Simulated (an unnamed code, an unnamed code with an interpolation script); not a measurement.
**G0W0 band structure of P2Ru (Pnnm)**

Wanted: quasiparticle gap and band widths of P2Ru (Pnnm) over the whole zone.

Program: the unnamed code. Level of theory: LDA, Wannier functions and G0W0, plane waves, PAW. Results are calculated unless marked as measured.

### Step 1. The structure

Symmetry: Pnnm, No. 58, orthorhombic system. Conventional cell: a = 5.117 Å, b = 5.891 Å, c = 2.871 Å, α = 90.00°, β = 90.00°, γ = 90.00°. P has 1 P at 2.23 Å and 3 Ru at 2.35 to 2.37 Å nearest. Nearest to Ru lie 6 P at 2.35 to 2.37 Å. Farther neighbours are not listed.

The cell and positions come from the Crystallography Open Database and are kept as given unless a step says otherwise.

### Step 2. LDA bands

Levels along a band path, at the cheap level, show where the edges lie and whether the meshes to come will hold them.

This step: DFT, LDA, plane waves, PAW; PAW set soft_1.

input.yaml

```yaml
crystal:
  lattice:
    - [5.1169, 0.0, 0.0]
    - [0.0, 5.8915, 0.0]
    - [0.0, 0.0, 2.8709]
  atoms:
    - { symbol: P, position: [0.1617, 0.3727, 0.0] }
    - { symbol: P, position: [0.8383, 0.6273, 0.0] }
    - { symbol: P, position: [0.6617, 0.1273, 0.5] }
    - { symbol: P, position: [0.3383, 0.8727, 0.5] }
    - { symbol: Ru, position: [0.0, 0.0, 0.0] }
    - { symbol: Ru, position: [0.5, 0.5, 0.5] }
kpoints:
  mp_grid: { grid: [4, 4, 6] }
  band_path:
    path:
      - [[0.0, 0.0, 0.0], [0.5, 0.0, 0.0], [0.5, 0.5, 0.0], [0.0, 0.5, 0.0], [0.0, 0.0, 0.0], [0.0, 0.0, 0.5], [0.5, 0.0, 0.5], [0.5, 0.5, 0.5], [0.0, 0.5, 0.5], [0.0, 0.0, 0.5]]
      - [[0.5, 0.0, 0.0], [0.5, 0.0, 0.5]]
      - [[0.0, 0.5, 0.0], [0.0, 0.5, 0.5]]
      - [[0.5, 0.5, 0.0], [0.5, 0.5, 0.5]]
    npoints: 10
hamiltonian:
  xc: lda
  pseudopotentials: { kind: paw, paw: { folder: soft_1 }, xc_functional: pbe }
scf:
  occupations: { method: fermi_dirac, width: 0.02 }
  n_extra_bands: 46
output:
  eigenvalues: true
  fatbands: true
  write_density: true
  write_potential: true
  elf: true
  volumetric_format: npy
```

Command:

```bash
dft run input.yaml --threads 8 --pin off --max-ram 18432MiB --backend cpu --events-out ev --progress --plain --runs-dir out
```

Numbers of over 12 decimals in the logs are rounded to 6 here.

What it wrote:

```text
scf.n_extra_bands = 46 over 26 filled bands (N_el = 52.0): the run solves 72 bands
Engine: dft, x86_64-unknown-linux-gnu
Pseudopotentials: kind: paw
Pseudopotential: P, paw, valence charge 5, recommended cutoff 420 eV (normal), soft_1/P.paw
Pseudopotential: Ru, paw, valence charge 16, recommended cutoff 420 eV (normal), soft_1/Ru.paw
Functional definition: SPW92
  exchange = slater_x
  correlation = pw_c
Crystal: 6 atoms, lattice volume = 86.547 Å³
Basis set: ecut = 420 eV, 1671 PW (Γ)
Bands: 72, of which v1, the nominal top of the filled ones, is band 26 counted from 1 (25 counted from 0)
Symmetry: 8 space group operations
Space group: Pnnm (ITA 58), of the structure as read, at distance tolerance 4.4e-5 Å
k-points: 36 of 96
Non-local potential: P, projectors of the file, l = 0: 2, l = 1: 2, l = 2: 1
Non-local potential: Ru, projectors of the file, l = 0: 3, l = 1: 2, l = 2: 2, l = 3: 1
PAW form: soft (Blöchl's): semilocal exchange-correlation on the pseudo side does not see the compensation charge
PAW frozen core: P, regenerated for the run's functional, and the local potential with it (the file was generated under x = pbe(κ = 0.804, μ = 0.219515), c = pbe(β = 0.066725))
PAW frozen core: Ru, regenerated for the run's functional, and the local potential with it (the file was generated under x = pbe(κ = 0.804, μ = 0.219515), c = pbe(β = 0.066725))
PAW one-centre angular grid: P, 110 points (default); XC on 64 Gauss nodes
PAW one-centre angular grid: Ru, 590 points (default); XC on 64 Gauss nodes
Initial density: superposition of atomic densities (chi_scale 0.1, normalization cell, long waves kept (reshape's long-wave potential 0.00 eV rms))
Initial wavefunctions: pseudopotential atomic-orbital guess
Functional: x = slater, c = lda
SCF iter   1: F=—  HF=-14426.516485 eV  |F-HF|=—  |Δ(HF+E_count)|=         —  Δρ=9.56e-2  dr2=7.78e0  ethr=3.10e-3  ⟨swp⟩=6.1  Hψ=13180  notcnv=0  defer=925
preconditioner: auto → Resta (q_TF=auto, 2.506 Å⁻¹)  ε∞=2.4  [insulator: Δε(μ)=0.533 eV  Ē_g=19.972 eV  σ=0.020 eV  W_gap=1.00  n_scr=22 (ndim 8)  ℏωp=23.9 eV  f_vac=0.000  D(μ)=0.00/eV (n_scr^D=0)  ε∞_Penn≈2.4]
SCF iter   2: F=—  HF=-14425.096650 eV  |F-HF|=—  |Δ(HF+E_count)|=    1.42e0  Δρ=4.38e-2  dr2=1.51e0  ethr=3.10e-3  ⟨swp⟩=2.9  Hψ=4016  notcnv=0  defer=1400
SCF iter   3: F=—  HF=-14424.763614 eV  |F-HF|=—  |Δ(HF+E_count)|=   3.33e-1  Δρ=4.95e-3  dr2=1.45e-2  ethr=2.91e-3  ⟨swp⟩=2.3  Hψ=1809  notcnv=0  defer=1400
SCF iter   4: F=—  HF=-14424.761841 eV  |F-HF|=—  |Δ(HF+E_count)|=   1.77e-3  Δρ=6.13e-4  dr2=1.91e-4  ethr=2.78e-5  ⟨swp⟩=2.2  Hψ=3412  notcnv=0  defer=1404
SCF iter   5: F=—  HF=-14424.761861 eV  |F-HF|=—  |Δ(HF+E_count)|=   1.98e-5  Δρ=1.00e-4  dr2=5.23e-6  ethr=3.67e-7  ⟨swp⟩=2.5  Hψ=2017  notcnv=0  defer=1404
SCF iter   6: F=—  HF=-14424.761857 eV  |F-HF|=—  |Δ(HF+E_count)|=   3.28e-6  Δρ=1.42e-5  dr2=1.60e-7  ethr=1.00e-8  ⟨swp⟩=2.1  Hψ=2328  notcnv=0  defer=1404
SCF iter   7: F=-14424.761857 eV  HF=-14424.761857 eV  |F-HF|=2.62e-10  |Δ(HF+E_count)|=   1.09e-8  Δρ=1.67e-6  dr2=1.57e-9  ethr=1.92e-10  ⟨swp⟩=10.9  Hψ=17163  notcnv=0
SCF 1 converged in 7 iterations: F = -14424.761857 eV  dr2 = 1.57e-9
[...]
NSCF: frozen V_eff on 124 k-points
SCF converged after 7 iterations
Free energy (F): -14424.761857 eV
Harris-Foulkes:  -14424.761857 eV  (|F-HF|=2.62e-10)
Internal energy: -14424.761857 eV  (E = F + TS)
E sigma→0 (E₀):  -14424.761857 eV
Entropy (-TS):   -0.000000 eV (-0.000 meV/atom)
Fermi energy:    13.861548 eV
--- Per-component energies (eV) ---
  E_band       = -257.603131
  E_kinetic    = 1208.322048
  E_local      = -4244.085465  (includes V_loc(G=0)·N_el)
  E_nonlocal   = 968.246756
  E_hartree    = 1552.684564
  E_xc         = -633.011352
  E_vxc        = -682.314975  (∫ρ·V_xc dr)
  E_paw        = -8881.695820  (= ΣΔE_a)
  E_vpaw       = -613.142737  (= ΣTr[D̂ρ^β])
  E_aug_tail   = 0.001115  (compensation charges beyond the density's cutoff)
  E_ewald      = -4396.836480
  E_core_change = 1.612775  (= ΣΔE_core)
  E_smearing   = -0.000000  (= −TS)
  E_closure    = 0.000000  (closes the sum)
  Σ components = -14424.761857   (vs F -14424.761857, Δ=0.00e0)
--- Band table (eV; the first three rows and the last of 36) ---
  k-point 0: bands = [... 22 lower, 12.3692, 12.7493, 13.0479, 13.3120, 15.1508, 16.6615, 17.0353, 17.5386, ... 42 higher]
  k-point 1: bands = [... 22 lower, 12.2959, 12.3486, 12.4346, 12.9026, 14.1310, 15.0057, 16.9028, 17.3741, ... 42 higher]
  k-point 2: bands = [... 22 lower, 12.1156, 12.4877, 12.6385, 12.6858, 14.2443, 14.3427, 16.4169, 16.4413, ... 42 higher]
  k-point 35: bands = [... 22 lower, 12.0481, 12.0481, 13.2976, 13.2976, 15.1270, 15.1270, 16.2848, 16.2848, ... 42 higher]
```

Run time: 5 s. Hardware: 8 threads of AMD EPYC 7B13 (Zen 3), shared host; peak memory 0.82 GiB.

The column dr2 measures how far the density is from self-consistency, as an energy; F and HF (Harris–Foulkes) agree once it is small.

Numbers from this step:

```
filled bands         : 26
gap                  : 0.4536 eV
valence top at       : T
conduction bottom at : k = (0.000, 0.000, 0.250)
least direct gap     : 1.180 eV
```

The gap is indirect, with the least direct gap 0.73 eV higher.

Electronic bands along the path, in eV, zero at the top of the highest nominally filled band:

```tsv
point	band 23	band 24	band 25	band 26	band 27	band 28	band 29	band 30
Γ	-1.22	-0.84	-0.54	-0.28	1.56	3.07	3.45	3.95
halfway	-1.01	-0.87	-0.60	-0.36	2.28	3.10	3.61	4.31
X	-1.05	-1.05	-0.52	-0.52	3.81	3.81	3.86	3.86
halfway	-1.04	-1.04	-0.46	-0.46	3.23	3.23	3.95	3.95
S	-0.50	-0.50	-0.41	-0.41	2.62	2.62	4.10	4.10
halfway	-0.99	-0.99	-0.50	-0.50	2.91	2.91	3.20	3.20
Y	-0.63	-0.63	-0.62	-0.62	2.76	2.76	3.06	3.06
halfway	-1.14	-0.83	-0.60	-0.45	2.00	3.10	3.23	3.58
Γ	-1.22	-0.84	-0.54	-0.28	1.56	3.07	3.45	3.95
halfway	-1.38	-1.32	-1.06	-0.88	0.45	0.80	3.11	3.18
Z	-1.09	-1.09	-0.91	-0.91	1.15	1.15	3.02	3.02
halfway	-1.66	-1.66	-1.11	-1.11	1.68	1.68	3.05	3.05
U	-2.08	-2.08	-1.25	-1.25	2.04	2.04	3.31	3.31
halfway	-1.59	-1.59	-0.73	-0.73	1.83	1.83	2.92	2.92
R	-1.54	-1.54	-0.29	-0.29	1.54	1.54	2.70	2.70
halfway	-1.57	-1.57	-0.53	-0.53	1.42	1.42	2.65	2.65
T	-1.95	-1.95	0.00	0.00	1.33	1.33	1.92	1.92
halfway	-1.35	-1.35	-1.05	-1.05	1.26	1.26	2.62	2.62
Z	-1.09	-1.09	-0.91	-0.91	1.15	1.15	3.02	3.02
jump to X	-1.05	-1.05	-0.52	-0.52	3.81	3.81	3.86	3.86
halfway	-1.55	-1.55	-1.22	-1.22	1.85	1.85	2.90	2.90
U	-2.08	-2.08	-1.25	-1.25	2.04	2.04	3.31	3.31
jump to Y	-0.63	-0.63	-0.62	-0.62	2.76	2.76	3.06	3.06
halfway	-1.47	-1.47	-0.25	-0.25	1.10	1.10	3.35	3.35
T	-1.95	-1.95	0.00	0.00	1.33	1.33	1.92	1.92
jump to S	-0.50	-0.50	-0.41	-0.41	2.62	2.62	4.10	4.10
```

ELF in the ab plane at fractional z = 0.000, with atoms of P and Ru within 0.2 Å of it. It is the smooth field of the valence electrons, not physical close to the nuclei.

Ten even steps from '_' (0.01) to '@' (0.90), each cell a mean:
```
****----==--..__..::::--++**
++++::--++--..____..::----==
----::----::..____::++**++--
++--::........__..==##@@@@%%
##--..____......--****==**%%
##==..__......::++##++____++
@@**==----::::--++%%**....##
@@%%**####++----==##%%**##@@
@@##::++%%**==----==++++**%%
%%::__::####==::::::....--**
%%==..::****--......____..++
%%@@%%##**--............::++
==**%%##==..____..::::::::--
------==::______::====----==
++++--::::..____::====::==**
++**==::--::____..----::++**
```
Columns run along a (5.1 Å), rows up along b (5.9 Å). Atoms in or near the plane, at fractional coordinates: P at (0.16, 0.37), P at (0.84, 0.63), Ru at (0.00, 0.00).

Valence density in the ab plane at fractional z = 0.000, with atoms of P and Ru within 0.2 Å of it. It is the smooth field of the valence electrons, not physical close to the nuclei.

Ten steps, logarithmic in the rise over the least value, from '0' (0 e/Å³) to '9' (11 e/Å³), each cell a mean:
```
98532100001379
76422100001356
43211100001334
32111000012344
31000000123334
31000011233113
32211112234224
43332222233334
44333322222233
43134321111112
33233211000012
34432100000012
34331000111123
65321000112235
87521000122368
98631100012479
```
Columns run along a (5.1 Å), rows up along b (5.9 Å). Atoms in or near the plane, at fractional coordinates: P at (0.16, 0.37), P at (0.84, 0.63), Ru at (0.00, 0.00).

### Step 3. Wannier functions (P:3p Ru:4d) on 8×8×12

Localised functions give a small Hamiltonian that interpolates between mesh points at no cost.

This step: maximally localised Wannier functions, LDA, plane waves, PAW; PAW set soft_1.

input.yaml, the sections that differ from step 2:

```yaml
kpoints:
  mp_grid: { grid: [4, 4, 6] }
scf:
  occupations: { method: fixed }
  n_extra_bands: 46
output:
  wannier:
    kmesh: [8, 8, 12]
    projections: [{ species: P, l: p, shell: 3 }, { species: Ru, l: d, shell: 4 }]
    minimise: true
    write_hr: true
    seedname: w
    conv_tol: 1.0e-06
    max_iter: 20000
    stability_check: false
    disentanglement:
      window: [6.63, 21.54]
      frozen_window: [6.63, 17.04]
      conv_tol: 1.0e-08
# crystal, hamiltonian: as in step 2
```

What it wrote:

```text
[...]
Crystal: 6 atoms, lattice volume = 86.547 Å³
Basis set: ecut = 420 eV, 1671 PW (Γ)
Bands: 72, of which v1, the nominal top of the filled ones, is band 26 counted from 1 (25 counted from 0)
Symmetry: 8 space group operations
[...]
k-points: 36 of 96
[...]
SCF iter   1: F=—  HF=-14426.516665 eV  |F-HF|=—  |Δ(HF+E_count)|=         —  Δρ=9.57e-2  dr2=7.78e0  ethr=3.10e-3  ⟨swp⟩=4.3  Hψ=9393  notcnv=0  defer=1562
[...]
SCF iter   8: F=-14424.761857 eV  HF=-14424.761857 eV  |F-HF|=1.09e-11  |Δ(HF+E_count)|=   4.76e-9  Δρ=1.70e-6  dr2=1.33e-9  ethr=1.60e-10  ⟨swp⟩=1.0  Hψ=4574  notcnv=0
SCF 1 converged in 8 iterations: F = -14424.761857 eV  dr2 = 1.33e-9
[...]
NSCF: frozen V_eff on 179 k-points
the Wannier pass solved 179 of the 768 points of its mesh, and has the states at the others by symmetry: states obtained by the crystal's operations at points that were solved too leave a residual of 6.23e-13 eV (read by the count's bands and the next), within 1.11e-5 eV
SCF converged after 8 iterations
Free energy (F): -14424.761857 eV
[...]
Internal energy: -14424.761857 eV  (E = F + TS)
E sigma→0 (E₀):  -14424.761857 eV
Fermi energy:    13.589269 eV
[...]
--- Band table (eV; the first three rows and the last of 36) ---
  k-point 0: bands = [... 22 lower, 12.3692, 12.7493, 13.0479, 13.3120, 15.1508, 16.6615, 17.0353, 17.5386, ... 42 higher]
  k-point 1: bands = [... 22 lower, 12.2959, 12.3486, 12.4346, 12.9026, 14.1310, 15.0057, 16.9028, 17.3741, ... 42 higher]
  k-point 2: bands = [... 22 lower, 12.1156, 12.4877, 12.6385, 12.6858, 14.2443, 14.3427, 16.4169, 16.4413, ... 42 higher]
  k-point 35: bands = [... 22 lower, 12.0481, 12.0481, 13.2976, 13.2976, 15.1270, 15.1270, 16.2848, 16.2848, ... 42 higher]
Wannier search: line search 1 of at most 20000: gauge-dependent spread (as the search counts it) 5.3452812 Å², largest recent change 3.4e-1 Å² against conv_tol 1.0e-6 Å², 0 stops escaped
[...]
```

Wall time 85 s (8 threads); peak memory 2.1 GiB.

This step gave:

```
gauge-invariant spread     : 48.18 Å²
diagonal spread            : 0.05291 Å²
off-diagonal spread        : 4.493 Å²
total spread               : 52.73 Å²
least projectability       : 0.2580
localisation steps         : 3716
disentanglement steps      : 88
r.m.s. interpolation error : 6.44e-4 eV
r.m.s. error near the gap  : 8.29e-4 eV
```

Near the gap the model misses directly solved bands by 0.8 meV r.m.s. and by 6 meV at most in the window tested. This tests the starting bands, not the corrections carried with them.

Wannier functions, by row:

```tsv
function	x (Å)	y (Å)	z (Å)	spread (Å²)	nearest atom	distance (Å)
1	0.801	2.221	0	2.547	P1	0.037
2	0.769	2.22	0	3.251	P1	0.063
3	0.865	2.14	0	3.055	P1	0.067
4	4.316	3.67	0	2.547	P2	0.037
5	4.348	3.671	0	3.251	P2	0.063
6	4.252	3.752	0	3.055	P2	0.067
7	3.359	0.724	1.435	2.547	P3	0.037
8	3.328	0.725	1.435	3.251	P3	0.063
9	3.423	0.806	1.435	3.055	P3	0.067
10	1.758	5.167	1.435	2.547	P4	0.037
11	1.789	5.166	1.435	3.251	P4	0.063
12	1.694	5.086	1.435	3.055	P4	0.067
13	0	0	0	1.339	Ru5	0
14	0	0	0	2.287	Ru5	0
15	0	0	0	1.342	Ru5	0
16	0	0	0	1.8	Ru5	0
17	0	0	0	1.89	Ru5	0
18	2.558	2.946	1.435	1.339	Ru6	0
19	2.558	2.946	1.435	2.287	Ru6	0
20	2.558	2.946	1.435	1.342	Ru6	0
21	2.558	2.946	1.435	1.8	Ru6	0
22	2.558	2.946	1.435	1.89	Ru6	0
```

Frozen up to 3.45 eV; above it the model need not follow the bands. Electronic bands along the path, in eV, zero at the valence-band top:

```tsv
point	band 23	band 24	band 25	band 26	band 27	band 28	band 29	band 30
Γ	-1.22	-0.84	-0.54	-0.28	1.56	3.07	3.45	3.97
halfway	-1.01	-0.87	-0.60	-0.36	2.28	3.10	3.61	4.31
X	-1.05	-1.05	-0.52	-0.52	3.81	3.81	3.86	3.86
halfway	-1.04	-1.04	-0.46	-0.46	3.23	3.23	3.95	3.95
S	-0.50	-0.50	-0.41	-0.41	2.62	2.62	4.10	4.10
halfway	-0.99	-0.99	-0.50	-0.50	2.91	2.91	3.20	3.20
Y	-0.63	-0.63	-0.62	-0.62	2.76	2.76	3.06	3.06
halfway	-1.14	-0.83	-0.60	-0.45	2.00	3.10	3.23	3.58
Γ	-1.22	-0.84	-0.54	-0.28	1.56	3.07	3.45	3.97
halfway	-1.38	-1.32	-1.06	-0.88	0.45	0.80	3.11	3.18
Z	-1.09	-1.09	-0.91	-0.91	1.15	1.15	3.02	3.02
halfway	-1.66	-1.66	-1.11	-1.11	1.68	1.68	3.05	3.05
U	-2.08	-2.08	-1.25	-1.25	2.04	2.04	3.31	3.31
halfway	-1.59	-1.59	-0.73	-0.73	1.83	1.83	2.92	2.92
R	-1.54	-1.54	-0.29	-0.29	1.54	1.54	2.70	2.70
halfway	-1.57	-1.57	-0.53	-0.53	1.42	1.42	2.65	2.65
T	-1.95	-1.95	0.00	0.00	1.33	1.33	1.92	1.92
halfway	-1.35	-1.35	-1.05	-1.05	1.26	1.26	2.62	2.62
Z	-1.09	-1.09	-0.91	-0.91	1.15	1.15	3.02	3.02
jump to X	-1.05	-1.05	-0.52	-0.52	3.81	3.81	3.86	3.86
halfway	-1.55	-1.55	-1.22	-1.22	1.85	1.85	2.90	2.90
U	-2.08	-2.08	-1.25	-1.25	2.04	2.04	3.31	3.31
jump to Y	-0.63	-0.63	-0.62	-0.62	2.76	2.76	3.06	3.06
halfway	-1.47	-1.47	-0.25	-0.25	1.10	1.10	3.35	3.35
T	-1.95	-1.95	0.00	0.00	1.33	1.33	1.92	1.92
jump to S	-0.50	-0.50	-0.41	-0.41	2.62	2.62	4.10	4.10
```

The same for Kohn-Sham, solved directly:

```tsv
point	band 23	band 24	band 25	band 26	band 27	band 28	band 29	band 30
Γ	-1.22	-0.84	-0.54	-0.28	1.56	3.07	3.45	3.95
X	-1.05	-1.05	-0.52	-0.52	3.81	3.81	3.86	3.86
S	-0.50	-0.50	-0.41	-0.41	2.62	2.62	4.10	4.10
Y	-0.63	-0.63	-0.62	-0.62	2.76	2.76	3.06	3.06
Γ	-1.22	-0.84	-0.54	-0.28	1.56	3.07	3.45	3.95
Z	-1.09	-1.09	-0.91	-0.91	1.15	1.15	3.02	3.02
U	-2.08	-2.08	-1.25	-1.25	2.04	2.04	3.31	3.31
R	-1.54	-1.54	-0.29	-0.29	1.54	1.54	2.70	2.70
T	-1.95	-1.95	0.00	0.00	1.33	1.33	1.92	1.92
Z	-1.09	-1.09	-0.91	-0.91	1.15	1.15	3.02	3.02
X	-1.05	-1.05	-0.52	-0.52	3.81	3.81	3.86	3.86
U	-2.08	-2.08	-1.25	-1.25	2.04	2.04	3.31	3.31
Y	-0.63	-0.63	-0.62	-0.62	2.76	2.76	3.06	3.06
T	-1.95	-1.95	0.00	0.00	1.33	1.33	1.92	1.92
```

(Continued in part 2 of 2.)

[Paths, hosts, dates, memory and timing lines, banners, echoed tables and standing remarks are left out of the program output.]

[Logs are printed without paths, hosts, clocks, repeated set-up lines and the standing remarks that a program may print on its own settings, such as how far it seeks lower states.]

[Runs of the session that timed out or met a known fault of the program may be left out.]

[Hosts, paths, dates, database ids (printed as entryN), source tags and the programs' standing remarks are cut or masked in the printed files.]
